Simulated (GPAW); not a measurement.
# Bands by layer and vacuum level of monolayer PtTeSe, part 3 of 5

How far below the vacuum do the levels of monolayer PtTeSe lie, and where along the normal do they sit? Spin–orbit coupling is left out of the bands unless a step names it.

GPAW 26.7.0; DFT, LDA, PAW datasets of GPAW, plane waves, scalar-relativistic.

So far, gap on the k-mesh (eV): step 3 (relaxing the atoms) 0.940.

**4. Layer-resolved bands, DOS and potential**

The main run: bands along the zone's path, the DOS and the planar potential.

File run.py:

```python
import json
import numpy as np
from ase import Atoms
from ase.parallel import paropen
from gpaw import GPAW, PW, FermiDirac, Mixer, MixerDif, setup_paths

atoms = Atoms(['Te', 'Pt', 'Se'],
              cell=[[3.907667, 0.0, 0.0], [-1.953834, 3.384139, 0.0], [0.0, 0.0, 17.659005]],
              scaled_positions=[[1e-06, 2e-06, 0.57179], [0.333333, 0.666666, 0.496981], [0.666666, 0.333332, 0.427802]],
              pbc=(True, True, False))
params = dict(mode=PW(420),
              xc='LDA',
              kpts={'size': (12, 12, 1), 'gamma': True},
              occupations=FermiDirac(0.05),
              nbands=-8,
              maxiter=200,
              txt='gs.txt',
              mixer=Mixer(0.05, 8, 80),
              poissonsolver={'dipolelayer': 'xy'})
atoms.calc = calc = GPAW(**params)
atoms.get_potential_energy()
ef = calc.get_fermi_level()
nk, ns = len(calc.get_ibz_k_points()), calc.get_number_of_spins()
out = dict(free=atoms.get_potential_energy(force_consistent=True), ef=ef, nel=calc.get_number_of_electrons(), cell=atoms.cell[:], frac=atoms.get_scaled_positions(wrap=False),
           eig=[[calc.get_eigenvalues(k, s) for k in range(nk)] for s in range(ns)], forces=atoms.get_forces(apply_constraint=False))
out['v'] = calc.get_electrostatic_potential().mean(axis=(0, 1))
out['site_potential'] = calc.get_atomic_electrostatic_potentials()
dos = calc.dos(shift_fermi_level=False)
e = ef + np.arange(-30, 12, 0.05)
out['e'], out['dos'] = e - ef, dos.raw_dos(e, width=0.15)
kpts = [[0.333333, 0.333333, 0.0], [0.316667, 0.316667, 0.0], [0.3, 0.3, 0.0], [0.283333, 0.283333, 0.0], ..., [0.35, 0.3, 0.0]]  # list cut here
bands = calc.fixed_density(kpts=kpts, symmetry='off', txt='bands.txt', convergence={'bands': -2})
out['band_e'] = [[bands.get_eigenvalues(k, s) for k in range(len(kpts))] for s in range(ns)]
bands.write('bands.gpw', mode='all')
with paropen('out.json', 'w') as f:
    json.dump(out, f, default=lambda a: a.tolist())
```

Run with:

```
> OMP_NUM_THREADS=1 mpirun -n 4 gpaw python run.py > run.log
```

Numbers of over 12 decimals in the logs are rounded to 6 here.

The program printed:

```text
__  _  _
 | _ |_)|_||  |
 |__||  | ||/\| - 26.7.0

units:  Angstrom and eV
cores:  4
OpenMP: True

Versions:

Paths:

Git-hashes:

OMP_NUM_THREADS: 1

Environment variables:
  GPAW_CPUPY:          False
  GPAW_DEBUG:          False
  GPAW_MPI_BACKEND:    cgpaw
  GPAW_MPI_OPTIONS:    None
  GPAW_NO_C_EXTENSION: False
  GPAW_NO_GPU_MPI:     False
  GPAW_TRACE:          False
  GPAW_USE_GPUS:       False

Input parameters:
  mode=PW(ecut=420.0),
  kpts=MonkhorstPack(size=(12, 12, 1), gamma=True),
  maxiter=200,
  mixer=Pulay(name='pulay', nmaxold=8, beta=0.05, weight=80, sigma=0.015, g_ss=None),
  nbands=-8,
  occupations=Occupations(name='fermi-dirac', width=0.05, fixmagmom=False),
  poissonsolver=PoissonSolver(dipolelayer='xy'),
  xc=XC(name='LDA')

Diagonalizing LCAO Hamiltonian
Converting LCAO to pw mode

       TePt

             Se

Atoms  # Å, Bohr magnetons
|   | symbol |         x |        y |         z |    initial magnetic moments |
|---|--------|-----------|----------|-----------|-----------------------------|
| 0 |     Te | -0.000000 | 0.000007 | 10.097242 | ( 0.0000,  0.0000,  0.0000) |
| 1 |     Pt | -0.000000 | 2.256090 |  8.776190 | ( 0.0000,  0.0000,  0.0000) |
| 2 |     Se |  1.953833 | 1.128042 |  7.554558 | ( 0.0000,  0.0000,  0.0000) |

Unit cell  # Å
| periodic |         x |        y |         z |   lengths |     angles |
|----------|-----------|----------|-----------|-----------|------------|
|      yes |  3.907667 | 0.000000 |  0.000000 |  3.907667 |  90.000000 |
|      yes | -1.953834 | 3.384139 |  0.000000 |  3.907667 |  90.000000 |
|       no |  0.000000 | 0.000000 | 17.659005 | 17.659005 | 120.000006 |

Number of symmetries: 1
Symmetry operations  # r_c * U_cc + t_c -> r_c
|   | kind |            matrix            |
|---|------|------------------------------|
| 0 |  E   |  1, 0, 0,  0, 1, 0,  0, 0, 1 |

BZ-sampling:
  Number of BZ points: 144
  Number of IBZ points: 74

  Monkhorst-Pack size: [12, 12, 1]
  Monkhorst-Pack shift: [0.041667, 0.041667, 0.0]

K-points  # in reciprocal-cell coordinates
|     |                                coordinates |     weight |
|-----|--------------------------------------------|------------|
|   0 | ( -0.00000000,  -0.00000000,   0.00000000) | 0.00694444 |
|   1 | ( -0.00000000,   0.08333333,   0.00000000) | 0.01388889 |
|   2 | ( -0.00000000,   0.16666667,   0.00000000) | 0.01388889 |
|   3 | ( -0.00000000,   0.25000000,   0.00000000) | 0.01388889 |
|   4 | ( -0.00000000,   0.33333333,   0.00000000) | 0.01388889 |
|   5 | ( -0.00000000,   0.41666667,   0.00000000) | 0.01388889 |
|   6 | ( -0.00000000,   0.50000000,   0.00000000) | 0.00694444 |
|   7 | (  0.08333333,  -0.41666667,   0.00000000) | 0.01388889 |
|   8 | (  0.08333333,  -0.33333333,   0.00000000) | 0.01388889 |
|   9 | (  0.08333333,  -0.25000000,   0.00000000) | 0.01388889 |
| ... |                                            |            |
|  73 | (  0.50000000,   0.50000000,   0.00000000) | 0.00694444 |

Plane wave coefficients: 4643
Cutoff: 420.0 eV

Spin-components: 1 (collinear spins)
Bands:           22
Projectors:      16
Spin-degeneracy: 2
Datatype:        complex128

  Storage: CPU
  Wave functions: 120_940_864 bytes (30_235_216 per core)
  Projectors: 153_924_736 bytes (38_481_184 per core)

Parallelization:
  kpt:    4
  domain: 1
  band:   1

Density:
  Valence electrons: 28.0
  Components: 1
  Grid points: [20 20 84]
  Charge: 0.0  # |e|

Potential:
  Grid points: [20 20 84]

species:
  Te:
    name:    Tellurium
    Z:       52.0
    valence: 6
    core:    46
    charge:  0.0  # [|e|]
    file:    Te.LDA.gz
    compensation charges:
      type: gauss
      rc: 0.36  # [Å]
      lmax: 2
    cutoffs:
      filter: 2.09  # [Å]
      core: 3.17  # [Å]
    projectors
    | kind |    occ | energy [eV] | rcut [Å] |
    |------|--------|-------------|----------|
    |   5s |  2.000 |     -15.337 |    1.180 |
    |   5p |  4.000 |      -6.113 |    1.196 |
    |    s |        |      11.875 |    1.180 |
    |    p |        |      21.098 |    1.196 |
    |    d |        |       0.000 |    1.238 |

    Using partial waves for Te as LCAO basis

  Pt:
    name:    Platinum
    Z:       78.0
    valence: 16
    core:    62
    charge:  0.0  # [|e|]
    file:    Pt.LDA.gz
    compensation charges:
      type: gauss
      rc: 0.41  # [Å]
      lmax: 2
    cutoffs:
      filter: 2.26  # [Å]
      core: 2.26  # [Å]
    projectors
    | kind |    occ | energy [eV] | rcut [Å] |
    |------|--------|-------------|----------|
    |   6s |  1.000 |      -5.930 |    1.307 |
    |   5p |  6.000 |     -56.318 |    1.371 |
    |   6p |  0.000 |      -0.962 |    1.371 |
    |   5d |  9.000 |      -6.387 |    1.307 |
    |    s |        |      21.281 |    1.307 |
    |    d |        |      20.825 |    1.307 |

    Using partial waves for Pt as LCAO basis

  Se:
    name:    Selenium
    Z:       34.0
    valence: 6
    core:    28
    charge:  0.0  # [|e|]
    file:    Se.LDA.gz
    compensation charges:
      type: gauss
      rc: 0.27  # [Å]
      lmax: 2
    cutoffs:
      filter: 1.77  # [Å]
      core: 2.67  # [Å]
    projectors
    | kind |    occ | energy [eV] | rcut [Å] |
    |------|--------|-------------|----------|
    |   4s |  2.000 |     -17.472 |    0.847 |
    |   4p |  4.000 |      -6.656 |    1.005 |
    |    s |        |       9.739 |    0.847 |
    |    p |        |      20.555 |    1.005 |
    |    d |        |       0.000 |    0.847 |

    Using partial waves for Se as LCAO basis

Reference energy: -750751.418653  # eV

eigensolver:
  PPCG
  Converge bands: occupied
  niter=2

density mixing:
  Pulay-Mixer
  Linear mixing parameters: 0.05
  Old densities: 8
  Fourier metric: weight=80, sigma=0.015

occupation numbers:
  Fermi-Dirac:
    width: 0.0500  # eV

<gpaw.new.pw.poisson.DipoleLayerPWPoissonSolver object at 0x139423b007d0>
xc functional:
  name: None

Initialization done in: 1.596 s

convergence criteria:
- Maximum [total energy] change in last 3 cyles: 0.0005 eV / valence electron
- Maximum integral of absolute [dens]ity change: 0.0001 electrons / valence electron
- Maximum integral of absolute [eigenst]ate change: 4e-08 eV^2 / valence electron
maximum number of iterations: 200

SCF iterations
|iter     |     time |      energy | eigst |  dens |
|---------|----------|-------------|-------|-------|
|iter:   1|       0s |  -17.613200 | +0.20 |       |
|iter:   2|       1s |  -17.327823 | -1.42 | -1.10 |
|iter:   3|       2s |  -16.886847 | -1.45 | -1.16 |
|iter:   4|       2s |  -16.842040 | -1.97 | -1.38 |
|iter:   5|       3s |  -16.818657 | -3.30 | -1.49 |
|iter:   6|       4s |  -16.721375 | -2.59 | -1.52 |
|iter:   7|       5s |  -16.718361 | -3.67 | -2.07 |
|iter:   8|       5s |  -16.710660c| -3.38 | -2.11 |
|iter:   9|       6s |  -16.710502c| -4.38 | -2.66 |
|iter:  10|       7s |  -16.710156c| -4.39 | -2.74 |
|iter:  11|       8s |  -16.710147c| -5.31 | -3.33 |
|iter:  12|       8s |  -16.710153c| -5.78 | -3.48 |
|iter:  13|       9s |  -16.710154c| -6.12 | -3.84 |
|iter:  14|      10s |  -16.710154c| -6.91 | -4.45c|
|iter:  15|      11s |  -16.710155c| -6.97 | -4.43c|
|iter:  16|      11s |  -16.710155c| -7.55c| -4.97c|

Converged in 16 steps
SCF loop duration: 11.588 s (0.724 s/step)
Energy contributions relative to reference atoms: (reference = -750751.418653)

Energy contributions:
  Kinetic:           3.348878
  Coulomb:          -5.452464
  Zero:             -0.549764
  External:          0.000000
  Xc:              -14.056799
  Entropy:          -0.000013
  Spinorbit:         0.000000
  ----------------------------
  Free energy:     -16.710161
  Extrapolated:    -16.710155

dipole moment: (-8.498023, -14.433252, 0.054030)  # |e|*Ang

Fermi level: -1.260
Eigenvalues  # (at kpt = [-0.000, -0.000, 0.000])
| band index |      eig [eV] | occ [0-2] |
|------------|---------------|-----------|
|          0 |       -54.818 |     2.000 |
|        ... |               |           |
|          6 |        -7.132 |     2.000 |
|          7 |        -6.804 |     2.000 |
|          8 |        -4.972 |     2.000 |
|          9 |        -4.971 |     2.000 |
|         10 |        -3.278 |     2.000 |
|         11 |        -2.303 |     2.000 |
|         12 |        -1.921 |     2.000 |
|         13 |        -1.921 |     2.000 |
|         14 |         0.943 |     0.000 |
|         15 |         0.943 |     0.000 |
|         16 |         2.092 |     0.000 |
|         17 |         3.120 |     0.000 |
|         18 |         3.397 |     0.000 |
|         19 |         3.877 |     0.000 |
|         20 |         4.900 |     0.000 |
|         21 |         5.297 |     0.000 |

Gap: 0.940 eV
Transition (v -> c):
  (s=0, k=25, n=13, [0.17, 0.08, 0.00]) -> (s=0, k=33, n=14, [0.25, -0.25, 0.00])
Direct/indirect transitions are different
Direct gap: 1.082 eV
Transition at: (s=0, k=36, n=13, [0.25, -0.00, 0.00])
vacuum-level: 3.726  # V
Workfunctions: 4.614, 5.356 eV (top, bottom)

Forces  # eV/Ang
|        x |        y |        z |
|----------|----------|----------|
|  0.00000 |  0.00001 | -0.01154 |  # Te   0
| -0.00000 | -0.00002 |  0.00150 |  # Pt   1
| -0.00000 |  0.00001 |  0.00997 |  # Se   2

Force computation time: 0.066  # s

timing:  # [seconds]
  Total:  20.031  # ━━━━━━━━━━━━━━━━━━━━━━━━━━━━━━━━━━━━━━━━━━━━━━━━━━━━━━━━━
  Init:    1.373  # ━━━━
  SCF:    11.588  # ━━━━━━━━━━━━━━━━━━━━━━━━━━━━━━━━━
  Forces:  0.066  #

Max RSS: 321.363  # MiB
```

Run time: 21 s. Hardware: 4 MPI ranks of AMD EPYC 9R45, shared host; 84 s of CPU time.

Numbers from this step:

```
Fermi energy                                                        : -1.260 eV
ionisation potential, upper face                                    : 5.084 eV
upper vacuum level less the lowest empty level (Kohn–Sham affinity) : 4.179 eV
ionisation potential, lower face                                    : 5.826 eV
gap on the path                                                     : 0.905 eV
```

A(k,E), total over k along the path and E. Zero: valence-band maximum.

Ten even steps from '0' (0.01 eV⁻¹) to '9' (4.26 eV⁻¹), each cell a mean:
```
000000000023332000033333320000
000000000000000000000000000000
000000000002420000000000000000
000000000346355333333333310000
333332023320002100001333464333
222235753200000220133000003322
222110000000000013300000000012
000000011000000000000000000000
000023334798888864310000000000
002310156433333356333100000000
542014620001110001452333345655
334563000133233200025411342123
334310023200000133212577311343
333433310001110001233477986433
332111115777777754334311134333
566677763100000034344445655565
001122221000000001212442223310
566667665444444456675433333465
532444445677777764441000000025
122000000000000000002310123332
000000000000000000000023310000
000000000000000000000000000000
```
Columns: k along the path (Å⁻¹) from 0 to 2.54; rows upwards: E (eV) from -7.21 to 4.19.

A(k,E), top over k along the path and E. Zero: valence-band maximum.

Ten even steps from '0' (0.00 eV⁻¹) to '9' (1.27 eV⁻¹), each cell a mean:
```
000000000035554100034444430000
000000000000100000000011000000
000000000003741000000000000000
000000000479698655555555510000
223332135440003300001333474322
222347965300000330133000014533
333210000000000024300000000023
000000010000000000000000000000
000023334677777653410000000000
002310156432223456333100000000
331014620001210001442233334543
334563000244344300024311343223
433200023200000143112577201234
332111210000000000122233544333
321000013332222322222100023223
445666542000000023222234554544
000111210000000001212443333200
245444444333333344554222223442
632444333333333333331000000026
122100000000000000002310123331
000000000000000000000023310000
000000000000000000000000000000
```
Columns: k along the path (Å⁻¹) from 0 to 2.54; rows upwards: E (eV) from -7.21 to 4.19.

A(k,E), middle over k along the path and E. Zero: valence-band maximum.

Values in eV⁻¹, 12 rows by 16 columns, each cell a mean:
```
0.00 0.00 0.00 0.00 0.00 0.07 0.15 0.12 0.02 0.02 0.22 0.27 0.27 0.20 0.01 0.00
0.01 0.02 0.01 0.01 0.02 0.14 0.30 0.23 0.12 0.07 0.08 0.11 0.12 0.05 0.02 0.01
0.27 0.29 0.30 0.26 0.24 0.18 0.03 0.10 0.14 0.10 0.20 0.35 0.35 0.41 0.35 0.27
0.22 0.19 0.17 0.17 0.13 0.03 0.02 0.02 0.11 0.29 0.21 0.03 0.02 0.02 0.12 0.22
0.03 0.04 0.19 0.24 0.43 0.60 0.49 0.55 0.57 0.28 0.11 0.02 0.02 0.02 0.02 0.03
0.51 0.32 0.21 0.60 0.40 0.14 0.22 0.16 0.23 0.54 0.49 0.27 0.24 0.29 0.51 0.58
0.45 0.61 0.54 0.12 0.21 0.19 0.15 0.17 0.21 0.18 0.36 0.65 0.63 0.41 0.32 0.39
0.58 0.72 0.73 0.48 0.29 0.84 1.08 1.00 0.57 0.45 0.74 1.13 1.44 1.41 0.82 0.58
0.97 0.80 0.65 0.69 0.74 0.31 0.16 0.20 0.50 0.64 0.57 0.50 0.63 0.73 0.92 0.97
0.68 0.76 0.98 1.18 1.11 0.94 0.82 0.88 1.03 1.10 0.85 0.64 0.45 0.41 0.59 0.68
0.42 0.38 0.26 0.17 0.35 0.58 0.71 0.65 0.45 0.31 0.39 0.37 0.24 0.30 0.38 0.42
0.02 0.02 0.02 0.02 0.02 0.02 0.02 0.02 0.02 0.02 0.02 0.05 0.17 0.11 0.04 0.02
```
Columns: k along the path (Å⁻¹) from 0 to 2.54; rows upwards: E (eV) from -7.21 to 4.19.

A(k,E), bottom over k along the path and E. Zero: valence-band maximum.

Ten even steps from '_' (0.00 eV⁻¹) to '@' (1.59 eV⁻¹), each cell a mean:
```
____________________..::::::..________::::::::::::..________
____________________________________________________________
______________________..--..________________________________
__________________::--==::==--::::----------------..________
====------..__::::::::______....__________::::::--++==--====
......::::==++==--..__________..::____::::__________::::....
..........______________________..::::__________________....
______________....__________________________________________
________::------++%%@@@@@@@@@@@@**==--..____________________
____::--..__..==++--::------::--==++------..________________
==--..____--++..________..________..--==::--==--====++++====
..::::==++::______..::::..::::::______::----....::::........
======::______..::::__________..--::..__..--==++::__..--====
......__........____________________..::::::::::====--......
..........____..::--::::::::::::::..........______::--::....
----====++++++==..______________..::--------==++++==--------
______..........__________________........::::......::::____
++++==========--------::::::::--------==--::::::::::::--==++
::....::::....::::----------------::::::________________..::
......__________________________________..::..____....::....
____________________________________________........________
____________________________________________________________
```
Columns: k along the path (Å⁻¹) from 0 to 2.54; rows upwards: E (eV) from -7.21 to 4.19.

Peaks of A(k,E) at the labelled points: for each region the eleven nearest the zero at most, each over 6 % of that point's highest, and the highest may be left out; weight and spread sum the levels within three half widths or 0.3 eV, so near peaks share levels. Peaks of the spectral function, the first 40 of 109 rows:

```
point  weight on  E (eV)  A (1/eV)  weight near the peak  rms spread of levels (eV)
    K      total   -5.67     4.158                     1                          0
    K      total   -5.23     4.368                     1                          0
    K      total   -4.91     4.299                     1                          0
    K      total   -3.63     7.909                     2                      0.008
    K      total   -3.03     4.191                     1                          0
    K      total   -2.21     4.098                     1                          0
    K      total   -1.51     4.974                     2                      0.073
    K      total   -1.37     4.997                     2                      0.073
    K      total    1.09     4.038                     1                          0
    K      total    1.77     4.043                     1                          0
    K        top   -5.67      1.14                 0.271                          0
    K        top   -5.23     1.845                 0.452                          0
    K        top   -3.63     1.778                  0.44                      0.005
    K        top   -3.03      1.18                 0.284                          0
    K        top   -2.21     1.266                 0.311                          0
    K        top   -1.51     1.635                 0.481                      0.059
    K        top    1.09     1.882                 0.471                          0
    K        top    1.77     0.879                 0.214                          0
    K     middle   -5.67      1.57                 0.378                          0
    K     middle   -5.23     1.597                 0.366                          0
    K     middle   -4.91     1.464                 0.337                          0
    K     middle   -3.63     4.168                  1.06                      0.008
    K     middle   -3.03     1.915                 0.459                          0
    K     middle   -2.21     0.484                 0.105                          0
    K     middle   -1.51     2.106                 0.863                      0.073
    K     middle   -1.37     2.166                 0.863                      0.073
    K     middle    1.09     0.918                 0.226                          0
    K     middle    1.77     1.072                 0.265                          0
    K     bottom   -5.67     0.932                 0.227                          0
    K     bottom   -5.23     0.338                 0.047                          0
    K     bottom   -4.91     1.962                 0.486                          0
    K     bottom   -3.65     1.595                 0.398                      0.006
    K     bottom   -3.03     0.549                 0.124                          0
    K     bottom   -2.21     1.972                 0.493                          0
    K     bottom   -1.37     1.574                 0.477                      0.062
    K     bottom    1.09      0.89                 0.217                          0
    K     bottom    1.77     1.755                 0.438                          0
    Γ      total   -5.39      8.12                     2                          0
    Γ      total   -5.05     4.421                     1                          0
    Γ      total   -3.23     7.918                     2                          0
```

From the valence-band maximum. Table of planar mean, electrostatic potential by z:

```csv
z (Å),"planar mean, electrostatic potential (eV)"
0.0,5.45
0.5,5.83
1.0,5.83
1.5,5.83
2.0,5.83
2.5,5.83
3.0,5.83
3.5,5.83
4.0,5.82
4.5,5.82
5.0,5.80
5.5,5.73
6.0,5.41
6.5,4.02
7.0,-1.55
7.5,-13.0
8.0,-8.18
8.5,-10.8
9.0,-11.8
9.5,-8.95
10.0,-16.1
10.5,-9.05
11.0,0.644
11.5,3.90
12.0,4.78
12.5,5.00
13.0,5.06
13.5,5.08
14.0,5.08
14.5,5.08
15.0,5.08
15.5,5.08
16.0,5.08
16.5,5.08
17.0,5.08
17.5,5.29
```

The DOS has structure finer than the step of the table below, so its rows give means over 0.5 eV, whole bins alone (the curve runs from -15.1 to 5.79 eV). Peaks (eV: height): -11.41: 5.56, -5.01: 5.64, -3.71: 5.81, -2.71: 4.15, -1.71: 3.65, -1.21: 3.27, 1.89: 4.12.

Table of DOS by E, zero at the valence-band maximum; means over each step:

```csv
E (eV),DOS (states/eV/cell)
-14.5,0
-14.0,0.118
-13.5,0.819
-13.0,1.61
-12.5,1.45
-12.0,0.0108
-11.5,3.03
-11.0,0.964
-10.5,8.0e-5
-10.0,0
-9.5,0
-9.0,0
-8.5,0
-8.0,0
-7.5,0
-7.0,0
-6.5,0.196
-6.0,1.34
-5.5,2.57
-5.0,4.88
-4.5,2.68
-4.0,3.26
-3.5,4.26
-3.0,2.56
-2.5,3.01
-2.0,2.11
-1.5,3.00
-1.0,2.49
-0.5,2.33
0.0,1.32
0.5,0.0198
1.0,1.46
1.5,2.34
2.0,3.12
2.5,1.04
3.0,0.0320
3.5,0.0754
4.0,1.00
4.5,1.32
5.0,1.98
5.5,2.24
```

Electrostatic potential energy averaged over the atom's compensation charge by atom:

```
atom  electrostatic potential energy averaged over the atom's compensation charge (eV)
 Te1                                                                              -134
 Pt2                                                                               -94
 Se3                                                                              -183
```

[end of part 3 of 5]

[Logs are printed without paths, hosts, clocks, repeated set-up lines and the standing remarks that a program may print on its own settings, such as how far it seeks lower states.]

[Hosts, paths, dates, database ids (printed as entryN), source tags and the programs' standing remarks are cut or masked in the printed files.]

[Maps of the electrostatic potential energy from the unnamed code leave out the sawtooth potential of an applied field or a dipole correction, so their vacuum need not be flat; work functions include it.]
